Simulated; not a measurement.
# Debugging a many-body input for VBiO4 (Clinobisvanite)

A first try at the G0W0 gap of VBiO4 (Clinobisvanite), what the program said, and an input that works.

Main program and level: unnamed code; G0W0 on LDA, plane waves, PAW.

### Step 1. Starting point

The structure is monoclinic, space group C2/c (No. 15). Conventional cell: a = 7.247 Å, b = 11.697 Å, c = 5.090 Å, α = 90.00°, β = 134.22°, γ = 90.00°. Nearest to V lie 4 O at 1.69 to 1.77 Å. Bi has 8 O at 2.35 to 2.63 Å nearest. O has 1 V at 1.77 Å and 2 Bi at 2.35 to 2.37 Å nearest. Nearest to O lie 1 V at 1.69 Å and 2 Bi at 2.52 to 2.63 Å. Farther neighbours and most contacts between anions are not listed.

The cell and positions come from the Crystallography Open Database and are kept as given unless a step says otherwise. Spin-orbit coupling is left out unless a step names it. The default PAW set here is soft_2. Its files were made with PBE.

### Step 2. First try

The input, input.yaml:

```yaml
crystal:
  lattice:
    - [3.6235830947, -5.8486, 0.0]
    - [3.6235830947, 5.8486, 0.0]
    - [-3.5500110127, 0.0, 3.6473943918]
  atoms:
    - { symbol: V, position: [0.87, 0.13, 0.75] }
    - { symbol: V, position: [0.13, 0.87, 0.25] }
    - { symbol: Bi, position: [0.3665, 0.6335, 0.75] }
    - { symbol: Bi, position: [0.6335, 0.3665, 0.25] }
    - { symbol: O, position: [0.9383, 0.3547, 0.6388] }
    - { symbol: O, position: [0.6453, 0.0617, 0.8612] }
    - { symbol: O, position: [0.0617, 0.6453, 0.3612] }
    - { symbol: O, position: [0.3547, 0.9383, 0.1388] }
    - { symbol: O, position: [0.8113, 0.7099, 0.8796] }
    - { symbol: O, position: [0.2901, 0.1887, 0.6204] }
    - { symbol: O, position: [0.1887, 0.2901, 0.1204] }
    - { symbol: O, position: [0.7099, 0.8113, 0.3796] }
kpoints:
  mp_grid: { grid: [2, 2, 4] }
hamiltonian:
  xc: lda
scf:
  occupations: { method: fixed }
gw:
  n_empty_bands: 4
  ecut_chi: 40
  qp_bands: [v4, c4]
  qp_kpoints: band_edges
  screening: { model: contour_deformation }
```

Run with:

```console
> dft run input.yaml --threads 3 --pin off --max-ram 92160MiB --backend cuda --events-out ev --progress --plain --runs-dir out --devices 1 --max-vram 13GiB
```

Numbers of over 12 decimals in the logs are rounded to 6 here.

What it wrote:

```text
GPUs: using 1 of 1 available (devices: 1).
Engine: dft, x86_64-unknown-linux-gnu
Pseudopotentials: kind: paw
Pseudopotential: V, paw, valence charge 13, recommended cutoff 420 eV (normal), V.paw
Pseudopotential: Bi, paw, valence charge 15, recommended cutoff 420 eV (normal), Bi.paw
Pseudopotential: O, paw, valence charge 6, recommended cutoff 420 eV (normal), O.paw
Functional definition: SPW92
  exchange = slater_x
  correlation = pw_c
device memory: the entry about to start is reckoned to put 3.6 GiB on a device that reports 45.5 GiB free (of which the cap on the GPU budget leaves the run 13.0 GiB)
GPU FFT provider: cuFFT
GPU libraries: cuBLAS 13.8.2, cuFFT 12.4.0, cuSOLVER 12.3.4
Crystal: 12 atoms, lattice volume = 154.598 Å³
Basis set: ecut = 420 eV, 3041 PW (Γ)
Bands: 64, of which v1, the nominal top of the filled ones, is band 52 counted from 1 (51 counted from 0)
Symmetry: 4 space group operations
Space group: C2/c (ITA 15), of the structure as read, at distance tolerance 5.4e-5 Å
k-points: 9 of 16
Non-local potential: V, projectors of the file, l = 0: 3, l = 1: 2, l = 2: 3, l = 3: 1
Non-local potential: Bi, projectors of the file, l = 0: 2, l = 1: 2, l = 2: 2, l = 3: 2
Non-local potential: O, projectors of the file, l = 0: 2, l = 1: 2, l = 2: 1
PAW form: soft (Blöchl's): semilocal exchange-correlation on the pseudo side does not see the compensation charge
PAW frozen core: V, regenerated for the run's functional, and the local potential with it (the file was generated under x = pbe(κ = 0.804, μ = 0.219515), c = pbe(β = 0.066725))
PAW frozen core: Bi, regenerated for the run's functional, and the local potential with it (the file was generated under x = pbe(κ = 0.804, μ = 0.219515), c = pbe(β = 0.066725))
PAW frozen core: O, regenerated for the run's functional, and the local potential with it (the file was generated under x = pbe(κ = 0.804, μ = 0.219515), c = pbe(β = 0.066725))
PAW one-centre angular grid: V, 590 points (default); XC on 64 Gauss nodes
PAW one-centre angular grid: Bi, 590 points (default); XC on 64 Gauss nodes
PAW one-centre angular grid: O, 110 points (default); XC on 64 Gauss nodes
Initial density: superposition of atomic densities (neutral atoms: chi_scale 0, normalization atom), corrected by the library's trained network
Initial wavefunctions: pseudopotential atomic-orbital guess
GPU buffer pool allocated for 82944 grid points (all kernels)
GPU transforms: local potential and band sums: pruned to the plane-wave sphere, on 45×45×36
Functional: x = slater, c = lda
SCF iter   1: F=—  HF=-34338.366217 eV  |F-HF|=—  |Δ(HF+E_count)|=         —  Δρ=1.90e-2  dr2=5.25e-1  ethr=1.77e-3  ⟨swp⟩=4.1  Hψ=1726  notcnv=0  defer=74
preconditioner: auto → Resta (q_TF=auto, 2.554 Å⁻¹)  ε∞=5.2  [insulator: Δε(μ)=2.156 eV  Ē_g=13.741 eV  n_scr=36 (ndim 8)  ℏωp=28.0 eV  f_vac=0.029  ε∞_Penn≈5.2]
SCF iter   2: F=—  HF=-34338.309908 eV  |F-HF|=—  |Δ(HF+E_count)|=   5.63e-2  Δρ=1.61e-2  dr2=4.26e-1  ethr=5.05e-4  ⟨swp⟩=2.0  Hψ=914  notcnv=0  defer=81
SCF iter   3: F=—  HF=-34338.260021 eV  |F-HF|=—  |Δ(HF+E_count)|=   4.99e-2  Δρ=4.10e-3  dr2=2.70e-2  ethr=4.10e-4  ⟨swp⟩=2.0  Hψ=761  notcnv=0  defer=76
SCF iter   4: F=—  HF=-34338.255043 eV  |F-HF|=—  |Δ(HF+E_count)|=   4.98e-3  Δρ=1.50e-3  dr2=2.38e-3  ethr=2.60e-5  ⟨swp⟩=2.0  Hψ=756  notcnv=0  defer=90
SCF iter   5: F=—  HF=-34338.254612 eV  |F-HF|=—  |Δ(HF+E_count)|=   4.30e-4  Δρ=8.37e-4  dr2=1.09e-3  ethr=2.29e-6  ⟨swp⟩=2.0  Hψ=770  notcnv=0  defer=90
SCF iter   6: F=—  HF=-34338.254449 eV  |F-HF|=—  |Δ(HF+E_count)|=   1.64e-4  Δρ=1.72e-4  dr2=3.59e-5  ethr=1.05e-6  ⟨swp⟩=2.0  Hψ=716  notcnv=0  defer=59
SCF iter   7: F=—  HF=-34338.254455 eV  |F-HF|=—  |Δ(HF+E_count)|=   6.50e-6  Δρ=3.76e-5  dr2=2.15e-6  ethr=3.45e-8  ⟨swp⟩=2.0  Hψ=971  notcnv=0  defer=59
[...]
k-point 0: bands = [... 48 lower, 7.1428, 7.4512, 7.5059, 7.6648, 10.6048, 11.0444, 11.3622, 11.5452, ... 8 higher]
  k-point 1: bands = [... 48 lower, 7.1070, 7.2992, 7.5379, 8.0505, 10.6542, 10.8115, 11.0575, 11.2192, ... 8 higher]
  k-point 2: bands = [... 48 lower, 7.2504, 7.2504, 7.7101, 7.7101, 10.9501, 10.9501, 11.2449, 11.2449, ... 8 higher]
  k-point 8: bands = [... 48 lower, 7.2732, 7.2732, 7.8242, 7.8242, 11.0243, 11.0243, 11.2021, 11.2021, ... 8 higher]
--- G₀W₀: contour deformation, 6 samples at zero and on the imaginary axis and 1 off it, 16 q-points, 4 empty bands' worth ---
  eigenvalues of the whole cell's RPA ε∞ on this k-mesh (on a slab, of 1 + 4πα/V) = 2.7883, 3.6377, 3.9996; static W/v taken at q = 0 is 0.292331
  gw.qp_kpoints: band_edges: 9 of 9 stored k-points solved, in 1 pass; an edge of the gap read off the rows below is read off those points alone
  `?` marks the rows in doubt; gw_qp.tsv's column doubts and the gw_qp event give each row's grounds
    ik  band        ε_KS         Σx   Σc(E_QP)       V_xc       Z   E_QP_lin       E_QP  E_QP is
     0    49      7.1428   -23.7499     3.0547   -20.4416  0.6790     6.8858     6.8892  root
     0    50      7.4512   -25.3215     3.9916   -20.5773  0.6615     6.6638     6.6986  root
     0    51      7.5059   -25.6738     4.0053   -20.7317  0.6702     6.5134     6.5691  root
     0    52      7.6648   -25.8456     3.6768   -21.4595  0.6901     6.9286     6.9556  root
     0    53     10.6048   -15.7553    -4.5884   -23.1947  0.6854    13.8475    13.4559  root ?
     0    54     11.0444   -16.4378    -4.6403   -23.9968  0.6815    14.4005    13.9630  root ?
     0    55     11.3622   -17.1397    -5.3729   -25.0233  0.6310    14.2716    13.8729  root ?
     0    56     11.5452   -17.2110    -5.3454   -25.0572  0.6280    14.4284    14.0459  root ?
     1    49      7.1070   -25.3697     3.9180   -20.6592  0.6600     6.2732     6.3145  root
     1    50      7.2992   -25.4362     4.0584   -20.6035  0.6568     6.4862     6.5250  root
     1    51      7.5379   -25.6388     3.9031   -20.9394  0.6711     6.7036     6.7417  root
     1    52      8.0505   -24.3321     2.9309   -21.1896  0.7087     7.8370     7.8388  root
     1    53     10.6542   -15.6616    -4.4971   -22.8824  0.6817    13.7195    13.3779  root ?
     1    54     10.8115   -16.1450    -4.5030   -23.6157  0.6894    14.1927    13.7792  root ?
     1    55     11.0575   -15.9207    -4.5565   -23.1848  0.6744    14.1239    13.7651  root ?
     1    56     11.2192   -16.6415    -4.8441   -24.3260  0.6683    14.5072    14.0595  root ?
     2    49      7.2504   -25.2599     3.9140   -20.5875  0.6602     6.4547     6.4920  root
     2    50      7.2504   -25.2599     3.9140   -20.5875  0.6602     6.4547     6.4920  root
     2    51      7.7101   -24.4847     3.1649   -21.0072  0.7078     7.3931     7.3975  root
     2    52      7.7101   -24.4847     3.1649   -21.0072  0.7078     7.3931     7.3975  root
     2    53     10.9501   -16.4144    -4.8841   -23.8893  0.6571    13.9029    13.5410  root ?
     2    54     10.9501   -16.4144    -4.8841   -23.8893  0.6571    13.9029    13.5410  root ?
     2    55     11.2449   -15.7679    -4.0059   -23.1410  0.7204    15.1328    14.6122  root ?
     2    56     11.2449   -15.7679    -4.0059   -23.1410  0.7204    15.1328    14.6122  root ?
     3    49      7.1263   -25.3434     4.1188   -20.4271  0.6518     6.2850     6.3289  root
     3    50      7.1378   -25.1791     3.8900   -20.5091  0.6597     6.3178     6.3578  root
[...]
3    53     10.3954   -15.5720    -4.7003   -22.9565  0.6748    13.4102    13.0796  root ?
     3    54     10.8194   -15.8624    -4.8854   -23.3432  0.6626    13.7759    13.4148  root ?
[...]
7    52      7.6698   -25.1868     3.4959   -21.0858  0.6871     7.0456     7.0647  root
[...]
7    56     11.3152   -15.8890    -3.9878   -23.3028  0.7222    15.2750    14.7412  root ?
     8    49      7.2732   -25.4099     4.0405   -20.5104  0.6604     6.3651     6.4142  root
     8    50      7.2732   -25.4099     4.0405   -20.5104  0.6604     6.3651     6.4142  root
     8    51      7.8242   -24.5536     3.0992   -21.1871  0.7140     7.5537     7.5569  root
     8    52      7.8242   -24.5536     3.0992   -21.1871  0.7140     7.5537     7.5569  root
     8    53     11.0243   -16.6368    -5.1314   -24.3312  0.6456    13.9645    13.5873  root ?
     8    54     11.0243   -16.6368    -5.1314   -24.3312  0.6456    13.9645    13.5873  root ?
     8    55     11.2021   -15.8558    -4.0821   -23.2315  0.7165    15.0135    14.4958  root ?
     8    56     11.2021   -15.8558    -4.0821   -23.2315  0.7165    15.0135    14.4958  root ?
[key lines of the parts left out:]
SCF converged after 9 iterations
Free energy (F): -34338.254456 eV
Fermi energy:    8.050453 eV
```

Elapsed: 16 s, on 1 × NVIDIA H100 80GB HBM3 (shared by 6 runs) with 3 threads of AMD EPYC 7R13 (Zen 3), shared host; peak memory 1.1 GiB.

In the SCF lines HF is the Harris–Foulkes energy and dr2 the Hartree energy of the density residual, in eV; the loop may stop once dr2 is under the threshold and the program's other checks hold. Hψ counts applications of the Hamiltonian.

**What went wrong?**

The run ended normally, though the input holds a fault or crude settings.

The fault: four empty bands in G0W0. The sums over empty states are cut off almost at the gap, so screening and correlation are far from complete.

It printed a gap of 5.24 eV, which is an artefact of the settings.

### Step 3. A better input

G0W0 replaces the xc potential by the self-energy, built once from these orbitals. Only a window of levels is corrected, while the sums run over the empty bands that the input names.

Edit input.yaml of step 2 so:

```diff
@@ -19,3 +19,3 @@
 kpoints:
-  mp_grid: { grid: [2, 2, 4] }
+  mp_grid: { grid: [4, 4, 4] }
 hamiltonian:
@@ -25,4 +25,4 @@
 gw:
-  n_empty_bands: 4
-  ecut_chi: 40
+  n_empty_bands: 394
+  ecut_chi: 108
   qp_bands: [v4, c4]
```

What it wrote:

```text
GPUs: using 1 of 1 available (devices: 1).
[...]
GPU FFT provider: cuFFT
GPU libraries: cuBLAS 13.8.2, cuFFT 12.4.0, cuSOLVER 12.3.4
Crystal: 12 atoms, lattice volume = 154.598 Å³
Basis set: ecut = 420 eV, 3041 PW (Γ)
Bands: 64, of which v1, the nominal top of the filled ones, is band 52 counted from 1 (51 counted from 0)
[... 1 set-up line as in the run before ...]
[...]
k-points: 24 of 64
[...]
GPU buffer pool allocated for 82944 grid points (all kernels)
[...]
SCF iter   1: F=—  HF=-34338.364183 eV  |F-HF|=—  |Δ(HF+E_count)|=         —  Δρ=1.90e-2  dr2=5.22e-1  ethr=1.77e-3  ⟨swp⟩=4.0  Hψ=4600  notcnv=0  defer=201
[...]
SCF iter   9: F=-34338.252701 eV  HF=-34338.252701 eV  |F-HF|=1.59e-8  |Δ(HF+E_count)|=   4.33e-8  Δρ=3.82e-6  dr2=2.85e-8  ethr=9.62e-11  ⟨swp⟩=8.6  Hψ=5237  notcnv=0
SCF 1 converged in 9 iterations: F = -34338.252701 eV  dr2 = 2.85e-8
[...]
0    49      7.1428   -23.6909     3.2906   -20.4413  0.7243     7.1838     7.1839  root
     0    50      7.4507   -25.2881     4.6131   -20.5770  0.7079     7.3526     7.3528  root
     0    51      7.5070   -25.6521     4.8140   -20.7314  0.7127     7.4001     7.4003  root
     0    52      7.6654   -25.7979     4.3073   -21.4595  0.7205     7.6343     7.6344  root
     0    53     10.6044   -15.8026    -5.8718   -23.1949  0.7249    12.1790    12.1249  root
     0    54     11.0442   -16.4836    -5.9821   -23.9966  0.7166    12.6369    12.5751  root
     0    55     11.3615   -17.1499    -6.3517   -25.0239  0.6894    12.9710    12.8839  root
     0    56     11.5448   -17.2217    -6.3711   -25.0574  0.6881    13.0966    13.0094  root
[...]
23    53     11.0238   -16.6484    -6.1813   -24.3320  0.7003    12.5992    12.5262  root
    23    54     11.0238   -16.6484    -6.1813   -24.3320  0.7003    12.5992    12.5262  root
    23    55     11.2017   -15.8890    -5.8503   -23.2312  0.7217    12.7511    12.6937  root
    23    56     11.2017   -15.8890    -5.8503   -23.2312  0.7217    12.7511    12.6937  root
[key lines of the parts left out:]
SCF converged after 9 iterations
Free energy (F): -34338.252701 eV
Fermi energy:    8.072697 eV
```

Run time: 78 s. Hardware: 1 × NVIDIA H100 80GB HBM3 (shared by 6 runs) with 3 threads; peak memory 2.3 GiB; 2.2 min of CPU time.

This step gave:

```yaml
bands_summed: 446
rpa_eps_infinity_on_this_mesh_eigenvalues: 5.991, 6.938, 7.350
plane_waves_in_the_screening_matrix: 401
q_points_in_the_mesh: 64
g0w0_gap_on_the_mesh: 3.684 eV
k_of_the_valence_top: 0.25, 0.25, 0
k_of_the_conduction_bottom: 0, -0.5, -0.5
starting_gap_on_the_mesh: 2.276 eV
z_at_the_valence_top: 0.7346
z_at_the_conduction_bottom: 0.7230
least_direct_g0w0_gap_on_the_computed_points: 3.710 eV
```

The gap on the mesh goes from 2.28 eV to 3.68 eV, a correction of +1.41 eV. Between the two edge states, bare exchange in place of the xc potential would open the gap by 10.72 eV, and correlation takes back 9.31 eV.

### Step 4. What came out

```
first try  : converged after 16 s
better run : G0W0 gap on the mesh 3.68 eV (4×4×4 mesh, 394 empty bands, screening to 108 eV)
```

The second run differs in: mesh, empty bands and screening cutoff (eV). Bands and cutoff are finite, so the gap is not at the basis limit. The miss can reach some tenths of an eV and take either sign; the mesh is an error of its own. Where an edge is built on 6p states of lead, bismuth or thallium, scalar-relativistic gaps usually stand too wide, by a few tenths to over one eV. The runs have no spin polarisation. For a closed low-spin shell that is the natural state; where a d or f shell is open it is a constraint, and the gap is then not the crystal's own. With d states at the gap, one-shot GW leans hard on its start. The many-body steps are scalar-relativistic: spin-orbit coupling is not in them.

[Paths, hosts, dates, memory and timing lines, banners, echoed tables and standing remarks are left out of the program output.]

[Logs are printed without paths, hosts, clocks, repeated set-up lines and the standing remarks that a program may print on its own settings, such as how far it seeks lower states.]

[Runs of the session that timed out or met a known fault of the program may be left out.]

[Cells called generated may have been cut or substituted from an entry of the Crystallography Open Database or the Materials Project.]

[Hosts, paths, dates, database ids (printed as entryN), source tags and the programs' standing remarks are cut or masked in the printed files.]
